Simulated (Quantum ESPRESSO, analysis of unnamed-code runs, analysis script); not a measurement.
Computed results, one entry a study.

### Where H_i puts its levels in Al2O3 (R-3c) (Quantum ESPRESSO)

The cell holds 81 atoms: 32 Al, 48 O and 1 H. Its edges and angles: a = 10.292 Å, b = 10.292 Å, c = 10.292 Å, α = 55.4°, β = 55.4°, γ = 55.4°. It derives from Al2O3 (space group R-3c). Nearest the centre at fractional (0.731, 0.199, 0.496): O49 at 1.02 Å, Al54 at 1.51 Å, Al41 at 1.61 Å, O58 at 1.84 Å, O80 at 1.84 Å, Al53 at 2.17 Å, O46 at 2.28 Å, H81 at 2.30 Å.

| Property | Result |
| --- | --- |
| method | Quantum ESPRESSO plane-wave DFT, PBEsol, GBRV 1.5 PBEsol potentials; relaxation of all atoms of a defect supercell (and 2 further levels or steps) |
| program | Quantum ESPRESSO 7.5 and analysis script |
| settings of one run | k points one point (1/4, 1/4, 1/4), cutoff 544.228 eV, 197 bands, valence O: 6.0, H: 1.0, Al: 3.0 e, potential kinds O: us, H: us, Al: us, pp set GBRV 1.5 PBEsol, ecut scale 0.9, twin task dl-5b6d3fdbcb1dab72, cell from relaxed with Quantum ESPRESSO at this level in an earlier run |
| cost | 3 runs, 18 min in all on 4 MPI ranks of Arm Neoverse V1, shared host (the runs of this entry) |
| notes | The program’s warnings: the system is metallic, specify occupations. Limits: one k-point off the zone centre stands for the whole zone; PBEsol makes the gap too small and tends to spread out bound carriers. |
| gap of the host | 5.99 eV |
| level (plus 1/minus 1) | 4.26 eV above the valence top |
| formation energy at charge plus 1, Fermi level at the valence top, the exchanged atoms from their elements | -1.46 eV |
| formation energy at charge 0, Fermi level at the valence top, the exchanged atoms from their elements | 3.36 eV |
| formation energy at charge minus 1, Fermi level at the valence top, the exchanged atoms from their elements | 7.07 eV |

With Quantum ESPRESSO, H_i has (+1/−1) at 4.26 eV above the valence top, in a gap of 5.99 eV (charges −1 to +1 were run). The largest correction, 0.202 eV at charge +1, is 0.227 eV from the point charge and -0.025 eV from the shift.

[Hosts, paths, dates, database ids (printed as entryN), source tags and the programs' standing remarks are cut or masked in the printed files.]
